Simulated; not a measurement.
# K2TiF6 (P-3m1): H_i (bond centre, by F), q = −1

How does the lattice of K2TiF6 (P-3m1) respond to H_i (bond centre, by F) at charge −1, and which states lie at the filling edge? The model is a cell of 54 host atoms with 1 H put in.

Method: plane-wave PAW DFT, PBEsol; relaxation and single points of a defect supercell at fixed charge in a uniform background.

In doubt: warnings of the run leave room for a lower electronic state, so energies may not be the lowest and differences between runs may mislead.

**1. Starting point**

The cell holds 55 atoms: 12 K, 6 Ti, 36 F and 1 H. Cell: a = 9.892 Å, b = 9.892 Å, c = 9.271 Å, α = 90.0°, β = 90.0°, γ = 120.0°. It derives from K2TiF6 (space group P-3m1). Nearest the centre at fractional (0.667, 0.413, 0.443): H55 at 0.00 Å, F15 at 0.93 Å, Ti36 at 0.94 Å, F48 at 2.07 Å, F50 at 2.07 Å, F12 at 2.12 Å, F17 at 2.12 Å, F54 at 2.82 Å. The cell carries charge −1.

Coordinates:

```xyz
55
Lattice="8.5671 4.9462 0.0000 -8.5671 4.9462 0.0000 0.0000 0.0000 9.2708" Properties=species:S:1:pos:R:3 pbc="T T T"
K    -5.7114    3.2975    3.2439
K     0.0000    3.2975    3.2439
K     5.7114    3.2975    3.2439
K    -2.8557    1.6487    1.3915
K     2.8557    1.6487    1.3915
K     0.0000    6.5950    1.3915
Ti    0.0000    0.0000    0.0000
Ti   -2.8557    4.9462    0.0000
Ti    2.8557    4.9462    0.0000
F     1.3456    0.7769    3.5904
F    -1.5101    5.7231    3.5904
F     4.2013    5.7231    3.5904
F    -1.3456    0.7769    3.5904
F    -4.2013    5.7231    3.5904
F     1.5101    5.7231    3.5904
F    -2.8557    3.3924    3.5904
F     2.8557    3.3924    3.5904
F     0.0000    8.3386    3.5904
F     0.0000    1.5538    1.0450
F    -2.8557    6.5000    1.0450
F     2.8557    6.5000    1.0450
F    -4.2013    4.1693    1.0450
F     1.5101    4.1693    1.0450
F     7.2215    4.1693    1.0450
F    -7.2215    4.1693    1.0450
F    -1.5101    4.1693    1.0450
F     4.2013    4.1693    1.0450
K    -5.7114    3.2975    7.8793
K     0.0000    3.2975    7.8793
K     5.7114    3.2975    7.8793
K    -2.8557    1.6487    6.0269
K     2.8557    1.6487    6.0269
K     0.0000    6.5950    6.0269
Ti    0.0000    0.0000    4.6354
Ti   -2.8557    4.9462    4.6354
Ti    2.8557    4.9462    4.6354
F     1.3456    0.7769    8.2258
F    -1.5101    5.7231    8.2258
F     4.2013    5.7231    8.2258
F    -1.3456    0.7769    8.2258
F    -4.2013    5.7231    8.2258
F     1.5101    5.7231    8.2258
F    -2.8557    3.3924    8.2258
F     2.8557    3.3924    8.2258
F     0.0000    8.3386    8.2258
F     0.0000    1.5538    5.6804
F    -2.8557    6.5000    5.6804
F     2.8557    6.5000    5.6804
F    -4.2013    4.1693    5.6804
F     1.5101    4.1693    5.6804
F     7.2215    4.1693    5.6804
F    -7.2215    4.1693    5.6804
F    -1.5101    4.1693    5.6804
F     4.2013    4.1693    5.6804
H     2.1771    5.3380    4.1077
```

Known beforehand: the electronic dielectric constant, (2.35, 2.35, 2.30), and the static one, (9.46, 9.46, 10.69), computed on the host (DFPT, PBEsol).

The cell's shortest repeat is 9.3 Å.

**2. Geometry, PBEsol**

Random displacements of about 0.03 Å break the site symmetry at the start, so that the relaxation can reach a distorted minimum if there is one. Forces are taken at the zone centre alone. The cell holds 1 electron more than the neutral one, with a uniform background that keeps it neutral on the whole.

A first try with fixed occupations did not converge (100 cycles in all, 27 s). This run has a Fermi–Dirac width of 0.01 eV.

File qm1.relax_smeared/input.yaml:

```yaml
crystal:
  lattice:
    - [8.56710102, 4.94621808, 0.0]
    - [-8.56710102, 4.94621808, 0.0]
    - [0.0, 0.0, 4.63539744]
  atoms:
    - { symbol: K, position: [0.0, 0.66666667, 0.69981207] }
    - { symbol: K, position: [0.33333333, 0.33333333, 0.69981207] }
    - { symbol: K, position: [0.66666667, 0.0, 0.69981207] }
    - { symbol: K, position: [0.0, 0.33333333, 0.30018793] }
    - { symbol: K, position: [0.33333333, 0.0, 0.30018793] }
    - { symbol: K, position: [0.66666667, 0.66666667, 0.30018793] }
    - { symbol: Ti, position: [0.0, 0.0, 0.0] }
    - { symbol: Ti, position: [0.33333333, 0.66666667, 0.0] }
    - { symbol: Ti, position: [0.66666667, 0.33333333, 0.0] }
    - { symbol: F, position: [0.15707124, 0.0, 0.77455413] }
    - { symbol: F, position: [0.49040457, 0.66666667, 0.77455413] }
    - { symbol: F, position: [0.82373791, 0.33333333, 0.77455413] }
    - { symbol: F, position: [0.0, 0.15707124, 0.77455413] }
    - { symbol: F, position: [0.33333333, 0.82373791, 0.77455413] }
    - { symbol: F, position: [0.66666667, 0.49040457, 0.77455413] }
    - { symbol: F, position: [0.17626209, 0.50959543, 0.77455413] }
    - { symbol: F, position: [0.50959543, 0.17626209, 0.77455413] }
    - { symbol: F, position: [0.84292876, 0.84292876, 0.77455413] }
    - { symbol: F, position: [0.15707124, 0.15707124, 0.22544587] }
    - { symbol: F, position: [0.49040457, 0.82373791, 0.22544587] }
    - { symbol: F, position: [0.82373791, 0.49040457, 0.22544587] }
    - { symbol: F, position: [0.17626209, 0.66666667, 0.22544587] }
    - { symbol: F, position: [0.50959543, 0.33333333, 0.22544587] }
    - { symbol: F, position: [0.84292876, 0.0, 0.22544587] }
    - { symbol: F, position: [0.0, 0.84292876, 0.22544587] }
    - { symbol: F, position: [0.33333333, 0.50959543, 0.22544587] }
    - { symbol: F, position: [0.66666667, 0.17626209, 0.22544587] }
  supercell: [1, 1, 2]
  defects:
    - { interstitial: { symbol: H, position: [0.666667, 0.412543, 0.443075] } }
total_charge: -1
basis:
  ecutwfc: 420
  xc_grid: 2
hamiltonian:
  xc: pbesol
kpoints:
  mp_grid: { grid: [1, 1, 1] }
scf:
  occupations: { method: fermi_dirac, width: 0.01 }
  max_iter: 100
output:
  forces: true
  charged_corrections: { epsilon: [2.35, 2.35, 2.3], static_epsilon: [9.46, 9.46, 10.69] }
relax:
  f_tol: 0.01
  max_steps: 80
  random_displacement: { amplitude: 0.03, seed: 8077 }
checkpoint:
  write: "../qm1.relax_smeared.run"
  compress: false
  write_wavefunctions: true
  write_every: 100000
```

Started as:

```bash
> dft run input.yaml --threads 4 --pin off --max-ram 6594MiB --backend cpu --events-out ev --progress --plain --runs-dir out
```

Numbers of over 12 decimals in the logs are rounded to 6 here.

The log of the run:

```text
[... repeated set-up lines and file paths are left out, and long positions are rounded to six places ...]
Engine: dft, aarch64-unknown-linux-gnu
Pseudopotentials: kind: paw
Pseudopotential: K, paw, valence charge 9, recommended cutoff 420 eV (normal), K.paw
Pseudopotential: Ti, paw, valence charge 12, recommended cutoff 420 eV (normal), Ti.paw
Pseudopotential: F, paw, valence charge 7, recommended cutoff 420 eV (normal), F.paw
Pseudopotential: H, paw, valence charge 1, recommended cutoff 420 eV (normal), H.paw
Functional definition: PBEsol
  exchange = pbesol_x
  correlation = pbesol_c
Crystal: 55 atoms, lattice volume = 785.695 Å³
Basis set: ecut = 420 eV, 15427 PW (Γ), exchange–correlation on 144×144×128 points (8 copies of the dense FFT grid, shifted against one another)
Bands: 272, of which v1, the nominal top of the filled ones, is band 217 counted from 1 (216 counted from 0)
Symmetry: 1 space group operations
k-points: 1
Non-local potential: K, projectors of the file, l = 0: 3, l = 1: 2, l = 2: 2
Non-local potential: Ti, projectors of the file, l = 0: 3, l = 1: 2, l = 2: 3, l = 3: 1
Non-local potential: F, projectors of the file, l = 0: 2, l = 1: 2, l = 2: 1
Non-local potential: H, projectors of the file, l = 0: 2, l = 1: 1
PAW form: soft (Blöchl's): semilocal exchange-correlation on the pseudo side does not see the compensation charge
PAW frozen core: K, regenerated for the run's functional, and the local potential with it (the file was generated under x = pbe(κ = 0.804, μ = 0.219515), c = pbe(β = 0.066725))
PAW frozen core: Ti, regenerated for the run's functional, and the local potential with it (the file was generated under x = pbe(κ = 0.804, μ = 0.219515), c = pbe(β = 0.066725))
PAW frozen core: F, regenerated for the run's functional, and the local potential with it (the file was generated under x = pbe(κ = 0.804, μ = 0.219515), c = pbe(β = 0.066725))
PAW one-centre angular grid: K, 110 points (default); XC on 64 Gauss nodes
PAW one-centre angular grid: Ti, 590 points (default); XC on 64 Gauss nodes
PAW one-centre angular grid: F, 110 points (default); XC on 64 Gauss nodes
PAW one-centre angular grid: H, 110 points (default); XC on 64 Gauss nodes
Initial density: superposition of atomic densities (neutral atoms scaled as one to the charged cell's electrons: chi_scale 0, normalization atom), corrected by the library's trained network
Initial wavefunctions: pseudopotential atomic-orbital guess
Functional: x = pbesol(κ = 0.804, μ = 0.123457), c = pbesol(β = 0.046)
SCF iter   1: F=—  HF=-61923.121012 eV  |F-HF|=—  |Δ(HF+E_count)|=         —  Δρ=3.42e-2  dr2=1.50e1  ethr=1.77e-3  ⟨swp⟩=6.0  Hψ=1154  notcnv=0  defer=18
preconditioner: auto → LDOS  [metal: Δε(μ)=0.016 eV  Ē_g=14.659 eV  σ=0.010 eV  W_gap=0.35  n_scr=198 (ndim 8)  ℏωp=25.1 eV  f_vac=0.079  D(μ)=122.51/eV (n_scr^D=2036)  β→1.0]
SCF iter   2: F=—  HF=-61922.899529 eV  |F-HF|=—  |Δ(HF+E_count)|=   2.21e-1  Δρ=3.28e-2  dr2=9.27e0  ethr=1.77e-3  ⟨swp⟩=3.0  Hψ=513  notcnv=0  defer=37
SCF iter   3: F=—  HF=-61922.774962 eV  |F-HF|=—  |Δ(HF+E_count)|=   1.25e-1  Δρ=3.02e-2  dr2=8.40e0  ethr=1.77e-3  ⟨swp⟩=2.0  Hψ=465  notcnv=0  defer=37
SCF iter   4: F=—  HF=-61922.356176 eV  |F-HF|=—  |Δ(HF+E_count)|=   4.19e-1  Δρ=1.27e-2  dr2=2.19e0  ethr=1.77e-3  ⟨swp⟩=2.0  Hψ=251  notcnv=0  defer=37
SCF iter   5: F=—  HF=-61922.467399 eV  |F-HF|=—  |Δ(HF+E_count)|=   1.11e-1  Δρ=2.25e-2  dr2=4.22e0  ethr=5.05e-4  ⟨swp⟩=2.0  Hψ=318  notcnv=0  defer=34
SCF iter   6: F=—  HF=-61922.403162 eV  |F-HF|=—  |Δ(HF+E_count)|=   6.42e-2  Δρ=2.25e-2  dr2=5.15e0  ethr=5.05e-4  ⟨swp⟩=5.0  Hψ=261  notcnv=0  defer=34
SCF iter   7: F=—  HF=-61922.334403 eV  |F-HF|=—  |Δ(HF+E_count)|=   6.88e-2  Δρ=1.60e-2  dr2=3.49e0  ethr=5.05e-4  ⟨swp⟩=2.0  Hψ=329  notcnv=0  defer=33
SCF iter   8: F=—  HF=-61922.320854 eV  |F-HF|=—  |Δ(HF+E_count)|=   1.35e-2  Δρ=1.20e-2  dr2=1.83e0  ethr=5.05e-4  ⟨swp⟩=1.0  Hψ=239  notcnv=0  defer=33
SCF iter   9: F=—  HF=-61922.305176 eV  |F-HF|=—  |Δ(HF+E_count)|=   1.57e-2  Δρ=9.71e-3  dr2=1.35e0  ethr=4.22e-4  ⟨swp⟩=1.0  Hψ=239  notcnv=0  defer=33
SCF iter  10: F=—  HF=-61922.294089 eV  |F-HF|=—  |Δ(HF+E_count)|=   1.11e-2  Δρ=6.05e-3  dr2=5.61e-1  ethr=3.10e-4  ⟨swp⟩=3.0  Hψ=241  notcnv=0  defer=33
SCF iter  11: F=—  HF=-61922.336734 eV  |F-HF|=—  |Δ(HF+E_count)|=   4.26e-2  Δρ=3.19e-2  dr2=1.56e1  ethr=1.29e-4  ⟨swp⟩=3.0  Hψ=254  notcnv=0  defer=33  recentre
SCF iter  12: F=—  HF=-61922.288404 eV  |F-HF|=—  |Δ(HF+E_count)|=   4.83e-2  Δρ=3.71e-3  dr2=1.50e-1  ethr=1.29e-4  ⟨swp⟩=2.0  Hψ=323  notcnv=0  defer=33
SCF iter  13: F=—  HF=-61922.349608 eV  |F-HF|=—  |Δ(HF+E_count)|=   6.12e-2  Δρ=3.43e-2  dr2=1.82e1  ethr=3.46e-5  ⟨swp⟩=4.0  Hψ=481  notcnv=0  defer=33  recentre
SCF iter  14: F=—  HF=-61922.287251 eV  |F-HF|=—  |Δ(HF+E_count)|=   6.24e-2  Δρ=8.44e-3  dr2=1.05e0  ethr=3.46e-5  ⟨swp⟩=3.0  Hψ=255  notcnv=0  defer=33
SCF iter  15: F=—  HF=-61922.282854 eV  |F-HF|=—  |Δ(HF+E_count)|=   4.40e-3  Δρ=2.90e-3  dr2=4.25e-2  ethr=3.46e-5  ⟨swp⟩=3.0  Hψ=245  notcnv=0  defer=33
SCF iter  16: F=—  HF=-61922.281837 eV  |F-HF|=—  |Δ(HF+E_count)|=   1.02e-3  Δρ=1.42e-3  dr2=1.91e-2  ethr=9.79e-6  ⟨swp⟩=2.0  Hψ=240  notcnv=0  defer=33
SCF iter  17: F=—  HF=-61922.281682 eV  |F-HF|=—  |Δ(HF+E_count)|=   1.55e-4  Δρ=1.12e-3  dr2=1.25e-2  ethr=4.41e-6  ⟨swp⟩=1.0  Hψ=239  notcnv=0  defer=33
SCF iter  18: F=—  HF=-61922.281821 eV  |F-HF|=—  |Δ(HF+E_count)|=   1.39e-4  Δρ=1.33e-3  dr2=2.52e-2  ethr=2.88e-6  ⟨swp⟩=2.0  Hψ=250  notcnv=0  defer=33
SCF iter  19: F=—  HF=-61922.281866 eV  |F-HF|=—  |Δ(HF+E_count)|=   4.48e-5  Δρ=1.28e-3  dr2=2.08e-2  ethr=2.88e-6  ⟨swp⟩=1.0  Hψ=239  notcnv=0  defer=33
SCF iter  20: F=—  HF=-61922.282100 eV  |F-HF|=—  |Δ(HF+E_count)|=   2.35e-4  Δρ=1.43e-3  dr2=1.16e-2  ethr=2.88e-6  ⟨swp⟩=3.0  Hψ=315  notcnv=0  defer=32
SCF iter  21: F=—  HF=-61922.281806 eV  |F-HF|=—  |Δ(HF+E_count)|=   2.94e-4  Δρ=7.65e-4  dr2=9.15e-3  ethr=2.67e-6  ⟨swp⟩=1.0  Hψ=240  notcnv=0  defer=32
SCF iter  22: F=—  HF=-61922.281595 eV  |F-HF|=—  |Δ(HF+E_count)|=   2.11e-4  Δρ=5.27e-4  dr2=2.69e-3  ethr=2.11e-6  ⟨swp⟩=1.0  Hψ=240  notcnv=0  defer=32
SCF iter  23: F=—  HF=-61922.281572 eV  |F-HF|=—  |Δ(HF+E_count)|=   2.26e-5  Δρ=4.80e-4  dr2=1.94e-3  ethr=6.20e-7  ⟨swp⟩=1.0  Hψ=240  notcnv=0  defer=32
SCF iter  24: F=—  HF=-61922.281889 eV  |F-HF|=—  |Δ(HF+E_count)|=   3.17e-4  Δρ=3.81e-4  dr2=1.57e-3  ethr=4.48e-7  ⟨swp⟩=1.0  Hψ=240  notcnv=0  defer=32
SCF iter  25: F=—  HF=-61922.281798 eV  |F-HF|=—  |Δ(HF+E_count)|=   9.03e-5  Δρ=3.29e-4  dr2=1.19e-3  ethr=3.61e-7  ⟨swp⟩=2.0  Hψ=242  notcnv=0  defer=32
[...]
relax step  12: F+E_penalty+E_count = -61933.89235767 eV  Δ(F+E_penalty+E_count) = -1.239e-1 eV  max|allowed force component| = 6.634e-1 eV/Å  Δτ_max = 0.1936 Å  (39 SCF iters, dr2 threshold 1.00e-4 eV, accepted)
relax step  13: F+E_penalty+E_count = -61934.11254752 eV  Δ(F+E_penalty+E_count) = -2.202e-1 eV  max|allowed force component| = 8.695e-1 eV/Å  Δτ_max = 0.1944 Å  (38 SCF iters, dr2 threshold 1.00e-4 eV, accepted)
relax step  14: F+E_penalty+E_count = -61934.39129306 eV  Δ(F+E_penalty+E_count) = -2.787e-1 eV  max|allowed force component| = 1.160e0 eV/Å  Δτ_max = 0.1944 Å  (35 SCF iters, dr2 threshold 1.00e-4 eV, accepted)
relax step  15: F+E_penalty+E_count = -61934.60680133 eV  Δ(F+E_penalty+E_count) = -2.155e-1 eV  max|allowed force component| = 1.144e0 eV/Å  Δτ_max = 0.1947 Å  (39 SCF iters, dr2 threshold 1.00e-4 eV, accepted)
relax step  16: F+E_penalty+E_count = -61934.81082870 eV  Δ(F+E_penalty+E_count) = -2.040e-1 eV  max|allowed force component| = 9.354e-1 eV/Å  Δτ_max = 0.1952 Å  (27 SCF iters, dr2 threshold 1.00e-4 eV, accepted)
relax step  17: F+E_penalty+E_count = -61934.95143815 eV  Δ(F+E_penalty+E_count) = -1.406e-1 eV  max|allowed force component| = 4.099e-1 eV/Å  Δτ_max = 0.1123 Å  (37 SCF iters, dr2 threshold 1.00e-4 eV, accepted)
relax step  18: F+E_penalty+E_count = -61935.00642760 eV  Δ(F+E_penalty+E_count) = -5.499e-2 eV  max|allowed force component| = 2.620e-1 eV/Å  Δτ_max = 0.2000 Å  (53 SCF iters, dr2 threshold 3.23e-5 eV, accepted)
relax step  19: F+E_penalty+E_count = -61935.03046786 eV  Δ(F+E_penalty+E_count) = -2.404e-2 eV  max|allowed force component| = 1.057e-1 eV/Å  Δτ_max = 0.1112 Å  (25 SCF iters, dr2 threshold 1.32e-5 eV, accepted)
relax step  20: F+E_penalty+E_count = -61935.04555773 eV  Δ(F+E_penalty+E_count) = -1.509e-2 eV  max|allowed force component| = 5.432e-2 eV/Å  Δτ_max = 0.0653 Å  (39 SCF iters, dr2 threshold 1.81e-6 eV, accepted)
relax step  21: F+E_penalty+E_count = -61935.04704510 eV  Δ(F+E_penalty+E_count) = -1.487e-3 eV  max|allowed force component| = 1.064e-2 eV/Å  Δτ_max = 0.0251 Å  (28 SCF iters, dr2 threshold 4.80e-7 eV, accepted)
relax step  22: F+E_penalty+E_count = -61935.04750261 eV  Δ(F+E_penalty+E_count) = -4.575e-4 eV  max|allowed force component| = 1.201e-2 eV/Å  Δτ_max = 0.0252 Å  (27 SCF iters, accepted)
relax step  23: F+E_penalty+E_count = -61935.04764861 eV  Δ(F+E_penalty+E_count) = -1.460e-4 eV  max|allowed force component| = 1.814e-2 eV/Å  Δτ_max = 0.0126 Å  (22 SCF iters, accepted)
relax step  24: F+E_penalty+E_count = -61935.04775073 eV  Δ(F+E_penalty+E_count) = -1.021e-4 eV  max|allowed force component| = 6.623e-3 eV/Å  Δτ_max = 0.0069 Å  (16 SCF iters, dr2 threshold 3.29e-7 eV, accepted)
iter 1 solved again at ethr=6.47e-11 eV; its pass at ethr=3.10e-3 eV (dr2=2.81e-7 eV) is discarded
SCF iter   1: F=—  HF=-61935.047740 eV  |F-HF|=—  |Δ(HF+E_count)|=         —  Δρ=5.44e-6  dr2=2.77e-7  ethr=6.47e-11  ⟨swp⟩=1.0  Hψ=755  notcnv=0  defer=29
SCF iter   2: F=—  HF=-61935.047751 eV  |F-HF|=—  |Δ(HF+E_count)|=   1.06e-5  Δρ=1.06e-5  dr2=4.53e-7  ethr=6.37e-11  ⟨swp⟩=2.0  Hψ=466  notcnv=0  defer=29
SCF iter   3: F=—  HF=-61935.047751 eV  |F-HF|=—  |Δ(HF+E_count)|=   8.75e-9  Δρ=1.06e-5  dr2=4.48e-7  ethr=6.37e-11  ⟨swp⟩=2.0  Hψ=263  notcnv=0  defer=29
SCF iter   4: F=—  HF=-61935.047751 eV  |F-HF|=—  |Δ(HF+E_count)|=   1.37e-8  Δρ=5.05e-6  dr2=2.00e-7  ethr=6.37e-11  ⟨swp⟩=1.0  Hψ=243  notcnv=0  defer=29
SCF iter   5: F=—  HF=-61935.047751 eV  |F-HF|=—  |Δ(HF+E_count)|=   1.09e-8  Δρ=4.89e-6  dr2=1.28e-7  ethr=4.62e-11  ⟨swp⟩=1.0  Hψ=243  notcnv=0  defer=29
SCF iter   6: F=-61935.047751 eV  HF=-61935.047751 eV  |F-HF|=6.47e-8  |Δ(HF+E_count)|=   1.81e-8  Δρ=2.97e-6  dr2=8.54e-8  ethr=2.30e-11  ⟨swp⟩=3.0  Hψ=757  notcnv=0
SCF 25 converged in 6 iterations: F = -61935.047751 eV  dr2 = 8.54e-8
relax step  25: F+E_penalty+E_count = -61935.04775086 eV  Δ(F+E_penalty+E_count) = -1.273e-7 eV  max|allowed force component| = 6.610e-3 eV/Å  Δτ_max = 0.0000 Å  (6 SCF iters, accepted)
NSCF: frozen V_eff on 1 k-points
the band table was solved once a step of the walk had ended and its energy, with any forces and stress, was formed, with the checks that follow a solve (1025 applications of the Hamiltonian). They found nothing against the state; [...]
SCF converged after 6 iterations
Free energy (F): -61935.047751 eV
Harris-Foulkes:  -61935.047751 eV  (|F-HF|=6.47e-8)
Internal energy: -61935.000803 eV  (E = F + TS)
E sigma→0 (E₀):  -61935.024277 eV
Entropy (-TS):   -0.046948 eV (-0.854 meV/atom)
Fermi energy:    7.116014 eV
--- Per-component energies (eV) ---
  E_band       = -3950.382480
  E_kinetic    = 12124.377896
  E_local      = -36110.189970  (includes V_loc(G=0)·N_el)
  E_nonlocal   = 2848.058984
  E_hartree    = 13641.369773
  E_xc         = -5037.980615
  E_vxc        = -6376.526532  (∫ρ·V_xc dr)
  E_paw        = -22232.440263  (= ΣΔE_a)
  E_vpaw       = -3718.906706  (= ΣTr[D̂ρ^β])
  E_aug_tail   = 0.072391  (compensation charges beyond the density's cutoff)
  E_ewald      = -27171.927860
  E_core_change = 3.658863  (= ΣΔE_core)
  E_smearing   = -0.046948  (= −TS)
  E_closure    = -0.000000  (closes the sum)
  E_deformation_potential = -13.251649  (in the stress; not in F)
  Σ components = -61935.047751   (vs F -61935.047751, Δ=0.00e0)
--- Forces (eV/Å), atoms counted from 1 ---
  atom   1  K     -0.00085814     0.00163718     0.00004539
  atom   2  K      0.00057890     0.00033971     0.00001600
  [... 9 atoms left out ...]
  atom  12  F      0.00484955     0.00035561    -0.00142677
  [... 2 atoms left out ...]
  atom  15  F      0.00215391     0.00109108    -0.00661070
  [... 1 atom left out ...]
  atom  17  F     -0.00110420     0.00061262    -0.00178255
  [... 18 atoms left out ...]
  atom  36  Ti    -0.00173055    -0.00002665     0.00538065
  [... 11 atoms left out ...]
  atom  48  F      0.00010877    -0.00006528    -0.00163784
  [... 1 atom left out ...]
  atom  50  F     -0.00093678    -0.00080062     0.00127848
  [... 3 atoms left out ...]
  atom  54  F     -0.00087511     0.00023945     0.00066480
  atom  55  H     -0.00035749     0.00276113     0.00437321
  max |Σ_I F_I| component: 4.54e-5 eV/Å
--- Charged-cell corrections in eV (Makov–Payne, q = -1.000 e, ε = [9.460, 9.460, 10.690]) ---
  F (periodic)     = -61935.047751  (uncorrected; the corrections below are reported, never added to it)
  E_corr1          = +0.226330  (monopole, q²α_M/2ε̄L, of the cell on which ε is isotropic)
  F Makov-Payne    = -61934.821420  (F + E_corr1; no measured alignment; for a localised charge, not one spread in a band: unchecked)
  no potential alignment in this run, which stands beside a crystal: run the host's input off dft write-host-input, and read the two finished runs by dft place-levels (neither reads a slab, a wire or a sheet, whose cell leaves a vacuum)
--- Band table (eV) ---
  k-point 0: bands = ["-52.5153", "-52.5152", "-52.5118", "-52.5115", [... 264 left out ...] "13.0531", "13.1070", "13.1273", "13.2734"]
--- Relaxed structure (25 steps of the walk, 25 accepted, 0 SCFs on fresh bases) ---
  F+E_penalty+E_count = -61935.04775086 eV   max|allowed force component| = 6.610e-3 eV/Å
  atoms:
    - { symbol: K, position: [0.021440, 0.681880, 0.369764] }
    - { symbol: K, position: [0.328097, 0.329832, 0.353477] }
    [... 9 atoms left out ...]
    - { symbol: F, position: [0.826773, 0.323869, 0.393707] }
    [... 2 atoms left out ...]
    - { symbol: F, position: [0.677449, 0.480936, 0.357177] }
    [... 1 atom left out ...]
    - { symbol: F, position: [0.510340, 0.163741, 0.400713] }
    [... 18 atoms left out ...]
    - { symbol: Ti, position: [0.670753, 0.323942, 0.511595] }
    [... 11 atoms left out ...]
    - { symbol: F, position: [0.829252, 0.501238, 0.607610] }
    [... 1 atom left out ...]
    - { symbol: F, position: [0.517427, 0.352901, 0.602442] }
    [... 3 atoms left out ...]
    - { symbol: F, position: [0.675233, 0.177899, 0.633804] }
    - { symbol: H, position: [0.734115, 0.470811, 0.253486] }
```

Wall time 6.7 min (4 threads of Arm Neoverse V1, shared host); peak memory 1.1 GiB; 25 min of CPU time.

(Part 1 of 2 ends here.)

[Logs are printed without paths, hosts, clocks, repeated set-up lines and the standing remarks that a program may print on its own settings, such as how far it seeks lower states.]

[Hosts, paths, dates, database ids (printed as entryN), source tags and the programs' standing remarks are cut or masked in the printed files.]

[A defect's name tells the site on which it was built; relaxed atoms can leave that site.]

[For some hosts the program warned that the k-mesh of the response run may be too coarse for force constants and the static dielectric constant; such warnings are not shown here.]
